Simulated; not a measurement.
**Dielectric function and optical constants of Bi2Te2PbS2 (Aleksite 7 layer)**

Wanted: where Bi2Te2PbS2 (Aleksite 7 layer) starts to absorb, how strongly, and its refractive index. The cell comes from an older database entry, whose edges can differ from later determinations, mostly by under a per cent.

Calculated with an electronic-structure code; DFT, PBE, plane-wave PAW, default files, scalar-relativistic, independent-particle optical response without local fields.

**1. Set-up**

Symmetry: R-3m, No. 166, trigonal system. Conventional cell: a = 4.270 Å, b = 4.270 Å, c = 40.413 Å, α = 90.00°, β = 90.00°, γ = 120.00°. Bi has 3 S at 3.02 Å and 3 Te at 3.04 Å nearest. Nearest to Pb lie 6 S at 2.99 Å. Nearest to Te lie 3 Bi at 3.04 Å. Nearest to S lie 3 Pb at 2.99 Å and 3 Bi at 3.02 Å. Farther neighbours and most contacts between anions are not listed.

**2. Ground state and bands**

First the ground state: is it a metal or has it a gap?

This step: DFT, PBE, plane-wave PAW, default files, scalar-relativistic, ground state.

input.yaml reads:

```yaml
crystal:
  lattice:
    - [2.13505, 1.2326716922, 13.4709566667]
    - [-2.13505, 1.2326716922, 13.4709566667]
    - [0.0, -2.4653433845, 13.4709566667]
  atoms:
    - { symbol: Bi, position: [0.41861, 0.41861, 0.41861] }
    - { symbol: Bi, position: [0.58139, 0.58139, 0.58139] }
    - { symbol: Pb, position: [0.0, 0.0, 0.0] }
    - { symbol: Te, position: [0.12934, 0.12934, 0.12934] }
    - { symbol: Te, position: [0.87066, 0.87066, 0.87066] }
    - { symbol: S, position: [0.70866, 0.70866, 0.70866] }
    - { symbol: S, position: [0.29134, 0.29134, 0.29134] }
kpoints:
  mp_grid: { grid: [6, 6, 6] }
  band_path:
    path:
      - [[0.0, 0.0, 0.0], [0.5, 0.0, 0.0], [0.5, 0.17224888, -0.17224888]]
      - [[0.82775112, 0.5, 0.17224888], [0.5, 0.5, 0.5], [0.0, 0.0, 0.0], [0.33612444, 0.0, -0.33612444]]
      - [[0.66387556, 0.33612444, 0.0], [0.5, 0.5, 0.0], [0.66387556, 0.66387556, 0.17224888], [0.5, 0.5, 0.5]]
      - [[0.5, 0.0, 0.0], [0.82775112, 0.33612444, 0.33612444]]
    npoints: 6
scf:
  occupations: { method: fermi_dirac, width: 0.05 }
  n_extra_bands: 11
hamiltonian:
  xc: pbe
  pseudopotentials: { kind: paw }
output:
  forces: true
  stress: true
  populations: true
  write_bands: true
  write_density: true
  write_potential: true
  elf: true
  volumetric_format: npy
```

On the command line:

```
$ dft run input.yaml --threads 4 --pin off --max-ram 8192MiB --backend cpu --events-out ev --progress --plain --runs-dir out
```

Numbers of over 12 decimals in the logs are rounded to 6 here.

Log:

```text
basis.fft_grid_basis auto: the FFT boxes are laid along the combinations [[1, -1, 0], [0, 1, 0], [0, -1, 1]] of the cell's own vectors, 4.270, 13.695 and 4.270 Å long. The dense box has 30×96×30 points. Along the cell's own vectors, as sized, it would have 96×96×96, 10.24 times as many. Of the 12 symmetry operations that the crystal satisfies within crystal.symmetry.tolerance (time reversal apart; of a slab, those th [...]
scf.n_extra_bands = 11 over 44 filled bands (N_el = 88.0): the run solves 55 bands
Engine: dft, aarch64-unknown-linux-gnu
Pseudopotentials: kind: paw
Pseudopotential: Bi, paw, valence charge 15, recommended cutoff 420 eV (normal), Bi.paw
Pseudopotential: Pb, paw, valence charge 14, recommended cutoff 420 eV (normal), Pb.paw
Pseudopotential: Te, paw, valence charge 16, recommended cutoff 420 eV (normal), Te.paw
Pseudopotential: S, paw, valence charge 6, recommended cutoff 420 eV (normal), S.paw
Functional definition: PBE
  parameter kappa = 0.804
  parameter beta = 0.066725
  exchange = pbe_x(kappa = kappa, mu = beta*pi^2/3)
  correlation = pbe_c(beta = beta)
Crystal: 7 atoms, lattice volume = 212.718 Å³
Basis set: ecut = 420 eV, 4143 PW (Γ), FFT grids on a1−a2, a2, −a2+a3, exchange–correlation on 60×192×60 points (8 copies of the dense FFT grid, shifted against one another)
Bands: 55, of which v1, the nominal top of the filled ones, is band 44 counted from 1 (43 counted from 0)
Symmetry: 12 space group operations
Space group: R-3m (ITA 166), of the structure as read, at distance tolerance 6.0e-5 Å
k-points: 32 of 216
Non-local potential: Bi, projectors of the file, l = 0: 2, l = 1: 2, l = 2: 2, l = 3: 2
Non-local potential: Pb, projectors of the file, l = 0: 2, l = 1: 2, l = 2: 2, l = 3: 2
Non-local potential: Te, projectors of the file, l = 0: 2, l = 1: 2, l = 2: 2, l = 3: 2
Non-local potential: S, projectors of the file, l = 0: 2, l = 1: 2, l = 2: 2
PAW form: soft (Blöchl's): semilocal exchange-correlation on the pseudo side does not see the compensation charge
PAW one-centre angular grid: Bi, 590 points (default); XC on 64 Gauss nodes
PAW one-centre angular grid: Pb, 590 points (default); XC on 64 Gauss nodes
PAW one-centre angular grid: Te, 590 points (default); XC on 64 Gauss nodes
PAW one-centre angular grid: S, 110 points (default); XC on 64 Gauss nodes
Initial density: superposition of atomic densities (neutral atoms: chi_scale 0, normalization atom), corrected by the library's trained network
Initial wavefunctions: pseudopotential atomic-orbital guess
Functional: x = pbe(κ = 0.804, μ = 0.219515), c = pbe(β = 0.066725)
SCF iter   1: F=—  HF=-52466.091384 eV  |F-HF|=—  |Δ(HF+E_count)|=         —  Δρ=1.12e-3  dr2=4.74e-3  ethr=1.77e-3  ⟨swp⟩=8.8  Hψ=7946  notcnv=0  defer=20
preconditioner: auto → Resta (q_TF=auto, 2.355 Å⁻¹)  ε∞=3.5  [insulator: Δε(μ)=0.336 eV  Ē_g=11.098 eV  σ=0.050 eV  W_gap=0.93  n_scr=52 (ndim 8)  ℏωp=17.6 eV  f_vac=0.012  D(μ)=0.01/eV (n_scr^D=0)  ε∞_Penn≈3.5]
SCF iter   2: F=—  HF=-52466.088454 eV  |F-HF|=—  |Δ(HF+E_count)|=   2.93e-3  Δρ=5.50e-4  dr2=6.10e-4  ethr=5.38e-6  ⟨swp⟩=2.7  Hψ=3549  notcnv=0  defer=46
SCF iter   3: F=—  HF=-52466.088739 eV  |F-HF|=—  |Δ(HF+E_count)|=   2.85e-4  Δρ=2.75e-4  dr2=1.84e-4  ethr=6.93e-7  ⟨swp⟩=2.2  Hψ=2182  notcnv=0  defer=46
SCF iter   4: F=—  HF=-52466.088900 eV  |F-HF|=—  |Δ(HF+E_count)|=   1.61e-4  Δρ=1.37e-4  dr2=3.47e-4  ethr=2.09e-7  ⟨swp⟩=2.1  Hψ=2284  notcnv=0  defer=46
SCF iter   5: F=—  HF=-52466.088890 eV  |F-HF|=—  |Δ(HF+E_count)|=   1.02e-5  Δρ=5.13e-5  dr2=1.09e-5  ethr=2.09e-7  ⟨swp⟩=1.9  Hψ=1898  notcnv=0  defer=46
SCF iter   6: F=—  HF=-52466.088852 eV  |F-HF|=—  |Δ(HF+E_count)|=   3.82e-5  Δρ=1.33e-5  dr2=4.88e-7  ethr=1.24e-8  ⟨swp⟩=2.0  Hψ=2282  notcnv=0  defer=46
SCF iter   7: F=-52466.088852 eV  HF=-52466.088852 eV  |F-HF|=1.80e-8  |Δ(HF+E_count)|=   6.08e-7  Δρ=4.29e-6  dr2=6.43e-8  ethr=1.14e-10  ⟨swp⟩=16.5  Hψ=15468  notcnv=0
SCF 1 converged in 7 iterations: F = -52466.088852 eV  dr2 = 6.43e-8
  greatest PAW one-centre occupation: 0.998 electrons in one spin orbital (limit 2), on the Te atom at site 4 (counted from 0), in its partial waves of l = 2
NSCF: frozen V_eff on 58 k-points
SCF converged after 7 iterations
Free energy (F): -52466.088852 eV
Harris-Foulkes:  -52466.088852 eV  (|F-HF|=1.80e-8)
Internal energy: -52466.088679 eV  (E = F + TS)
E sigma→0 (E₀):  -52466.088765 eV
Entropy (-TS):   -0.000174 eV (-0.025 meV/atom)
Fermi energy:    8.542819 eV
--- Per-component energies (eV) ---
  E_band       = -825.514994
  E_kinetic    = 1461.498499
  E_local      = -7288.840611  (includes V_loc(G=0)·N_el)
  E_nonlocal   = 909.724209
  E_hartree    = 3284.208574
  E_xc         = -967.143867
  E_vxc        = -804.651897  (∫ρ·V_xc dr)
  E_paw        = -42253.610792  (= ΣΔE_a)
  E_vpaw       = -1671.663597  (= ΣTr[D̂ρ^β])
  E_aug_tail   = -0.001191  (compensation charges beyond the density's cutoff)
  E_ewald      = -7611.923501
  E_smearing   = -0.000174  (= −TS)
  E_closure    = 0.000000  (closes the sum)
  Σ components = -52466.088852   (vs F -52466.088852, Δ=0.00e0)
--- Forces (eV/Å), atoms counted from 1 ---
  atom   1  Bi     0.00000000     0.00000000    -0.03972095
  atom   2  Bi     0.00000000    -0.00000000     0.03972095
  atom   3  Pb     0.00000000     0.00000000     0.00000000
  atom   4  Te     0.00000000    -0.00000000     0.03747852
  atom   5  Te     0.00000000     0.00000000    -0.03747852
  atom   6  S      0.00000000     0.00000000    -0.00937028
  atom   7  S      0.00000000    -0.00000000     0.00937028
  max |Σ_I F_I| component: 1.73e-17 eV/Å
--- Stress (GPa, compression-positive) ---
        0.901886       0.000000       0.000000
        0.000000       0.901886      -0.000000
        0.000000      -0.000000       1.105267
  P = ⅓ Tr σ = 0.9697 GPa (9.697 kbar)
--- Band table (eV; the first three rows and the last of 32) ---
  k-point 0: bands = [... 40 lower, 7.4943, 7.4943, 7.5018, 7.9432, 9.1822, 9.6660, 9.9644, 9.9644, ... 7 higher]
  k-point 1: bands = [... 40 lower, 7.1197, 7.4143, 7.6019, 8.0318, 9.3699, 10.1105, 10.1721, 10.5539, ... 7 higher]
  k-point 2: bands = [... 40 lower, 6.9084, 7.0304, 7.1219, 7.5951, 9.8249, 10.2629, 10.5848, 10.9780, ... 7 higher]
  k-point 31: bands = [... 40 lower, 7.3216, 7.5532, 7.5532, 8.3740, 8.7089, 9.7509, 9.7509, 9.9062, ... 7 higher]
--- Löwdin populations: 7 sites ---
  site symbol       q [e]
     0     Bi     14.4762
     1     Bi     14.4762
     2     Pb     13.4913
     3     Te     16.1353
     4     Te     16.1353
     5      S      6.5208
     6      S      6.5208
  spilling = 0.002773 (of n_electrons = 88.000000)
```

The job ended after 9.8 s (4 threads of Arm Neoverse V2, shared host; peak memory 0.89 GiB).

Read-outs, printed or worked out from the files:

```
free energy                  : -52466.0889 eV
Fermi energy                 : 8.543 eV
gap by band count            : 0.3349 eV
electrons                    : 88
symmetry operations          : 12
pressure                     : 0.9697 GPa
volume                       : 212.7 Å³
gap on the path              : 0.3349 eV
least direct gap on the path : 0.3349 eV
```

There is a gap, 0.33 eV on the path, so no carriers' term is needed. The cell is left with a pressure of 1.0 GPa and forces up to 0.04 eV/Å, as it stands unrelaxed at this level.

The electronic bands at the labelled points (eV, zero at the Fermi level; v1 is the highest filled band, c1 the lowest empty one):

```csv
point,v4,v3,v2,v1,c1,c2,c3,c4
Γ,-1.05,-1.05,-1.04,-0.60,0.64,1.12,1.42,1.42
halfway,-1.53,-1.33,-1.03,-0.72,1.14,1.47,1.83,2.36
L,-1.71,-1.64,-1.58,-0.98,1.17,1.67,1.88,2.17
halfway,-2.08,-1.48,-1.09,-0.71,1.08,1.64,1.95,2.87
B1,-2.12,-1.48,-1.16,-0.90,1.58,1.66,2.36,2.90
jump to B,-2.12,-1.48,-1.16,-0.90,1.58,1.66,2.36,2.90
halfway,-1.59,-1.38,-1.16,-0.76,1.35,1.87,1.94,2.35
Z,-1.22,-0.99,-0.99,-0.17,0.17,1.21,1.21,1.36
halfway,-1.20,-1.01,-1.01,-0.40,0.42,1.26,1.28,1.28
Γ,-1.05,-1.05,-1.04,-0.60,0.64,1.12,1.42,1.42
halfway,-1.25,-1.23,-1.02,-0.75,1.28,1.59,1.88,2.09
X,-1.98,-1.62,-1.10,-0.93,1.60,1.64,2.55,2.63
jump to Q,-1.98,-1.62,-1.10,-0.93,1.60,1.64,2.55,2.63
halfway,-2.06,-1.63,-1.28,-1.04,1.71,2.02,2.13,2.32
F,-2.09,-1.83,-1.33,-0.73,0.73,1.70,2.20,2.50
halfway,-2.08,-1.75,-1.35,-0.76,0.77,1.71,2.11,2.37
P1,-2.04,-1.58,-1.38,-0.83,0.85,1.76,1.90,2.29
halfway,-1.63,-1.43,-1.17,-0.55,0.93,1.79,1.85,2.40
Z,-1.22,-0.99,-0.99,-0.17,0.17,1.21,1.21,1.36
jump to L,-1.71,-1.64,-1.58,-0.98,1.17,1.67,1.88,2.17
halfway,-1.90,-1.51,-1.41,-1.00,1.10,1.62,1.96,2.09
P,-2.04,-1.58,-1.38,-0.83,0.85,1.76,1.90,2.29
```

ELF in the ac plane of the conventional cell at fractional y = 0.000, with atoms of Bi and Pb and Te and S within 0.2 Å of it. It is the smooth field of the valence electrons, not physical close to the nuclei.

Ten even steps from '_' (0.04) to '@' (0.66), each cell a mean:
```
----------==++++++----------
______..::==++++==--::..____
==++**##**==----==++####**==
++**####**--..__::++####**++
____..--++##%%%%%%**==::____
____..::==**####**++--..____
##@@@@%%++--::::::--**@@@@%%
%%%%%%**==::::::::--++##@@%%
______..::==++++++--::______
========----======----======
----==++++**********++++==--
____..::==********++==..____
____..--++########**==::____
----==++++++++++++++++++==--
========--==++++++==--======
______..::====++==--..______
%%@@@@##++::::::::--**%%@@%%
%%%%%%**==--::::::--++##@@%%
____..--++**######**==::____
......::==**######++--::....
==++##%%##==..__::**%%%%**==
==++******==------++******++
______..--==++++++==::..____
::--==------======----==----
```

Valence density in the ac plane of the conventional cell at fractional y = 0.000, with atoms of Bi and Pb and Te and S within 0.2 Å of it. It is the smooth field of the valence electrons, not physical close to the nuclei.

Ten steps, logarithmic in the rise over the least value, from '0' (0.02 × 1e0 e/Å³) to '9' (6.82 × 1e0 e/Å³), each cell a mean:
```
76532122222467
00011223221000
87532222223468
98532100012479
00011222211000
00012233321100
44432111122444
44432122122344
00001223221000
87532111122467
87532222223467
00001122211000
00011222211000
87642222223578
76532222222467
00001223221000
44432111122444
44432222222344
00012233321100
00001222211000
98642100013479
76432222222357
00011223221000
87532111122468
```

(Continued in part 2 of 2.)

[Logs are printed without paths, hosts, clocks, repeated set-up lines and the standing remarks that a program may print on its own settings, such as how far it seeks lower states.]

[Hosts, paths, dates, database ids (printed as entryN), source tags and the programs' standing remarks are cut or masked in the printed files.]
